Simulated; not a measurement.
In doubt: masses and optical values from hybrid runs of this build are listed as unsure (in some of the runs), which bears on the screening that GW takes from such a start.

ZnGeN2 (Pna2_1), computed twice by G0W0.

Symmetry: Pna2_1, No. 33, orthorhombic system. Conventional cell: a = 5.454 Å, b = 6.441 Å, c = 5.194 Å, α = 90.00°, β = 90.00°, γ = 90.00°. Zn has 4 N at 2.03 to 2.05 Å nearest. Ge has 4 N at 1.86 to 1.87 Å nearest. N has 2 Ge at 1.86 to 1.87 Å and 2 Zn at 2.03 to 2.04 Å nearest. Nearest to N lie 2 Ge at 1.87 Å and 2 Zn at 2.04 to 2.05 Å. Farther neighbours and most contacts between anions are not listed.

```
Zn Ge N
1.0
     5.45400    0.00000    0.00000
     0.00000    6.44100    0.00000
     0.00000    0.00000    5.19400
Zn Ge N
4 4 8
Direct
  0.08435 0.62488 0.99947
  0.91565 0.37512 0.49947
  0.41565 0.12488 0.49947
  0.58435 0.87512 0.99947
  0.07710 0.12543 0.99979
  0.92290 0.87457 0.49979
  0.42290 0.62543 0.49979
  0.57710 0.37457 0.99979
  0.06674 0.11095 0.35974
  0.93326 0.88905 0.85974
  0.43326 0.61095 0.85974
  0.56674 0.38905 0.35974
  0.09677 0.63938 0.39100
  0.90323 0.36062 0.89100
  0.40323 0.13938 0.89100
  0.59677 0.86062 0.39100
```

Geometry: measured cell, ions relaxed with LDA. The runs that relaxed it are not among those shown.

The first (start HSE06, 4×2×4 mesh, 1000 empty bands, screening to 180 eV, PAW set soft_1 files; 1 × NVIDIA H100 80GB HBM3 (shared by 6 runs) with 3 threads of AMD EPYC 7R13 (Zen 3), shared host) gave, on its mesh: starting gap 3.17 eV, G0W0 gap 3.63 eV, RPA ε∞ (mean) 4.63, 6.5 min.

Q: The second changes start from HSE06 to LDA and frequency model from contour deformation to plasmon pole. What does it give?

It gave: starting gap 1.84 eV, G0W0 gap 3.04 eV, RPA ε∞ (mean) 6.36, 3.7 min. The G0W0 gap moves by −0.59 eV, −1.34 eV from the start and +0.75 eV from the correction. Σc changes by +0.40 eV at the valence top and −0.04 eV at the conduction bottom, and Σx − Vxc between them by +1.20 eV.

Limits: not at the basis limit; d shell near the gap, gap tends to lie low; no spin-orbit coupling; coarse k mesh.

[Paths, hosts, dates, memory and timing lines, banners, echoed tables and standing remarks are left out of the program output.]

[Logs are printed without paths, hosts, clocks, repeated set-up lines and the standing remarks that a program may print on its own settings, such as how far it seeks lower states.]

[Runs of the session that timed out or met a known fault of the program may be left out.]

[Cells called generated may have been cut or substituted from an entry of the Crystallography Open Database or the Materials Project.]

[Hosts, paths, dates, database ids (printed as entryN), source tags and the programs' standing remarks are cut or masked in the printed files.]
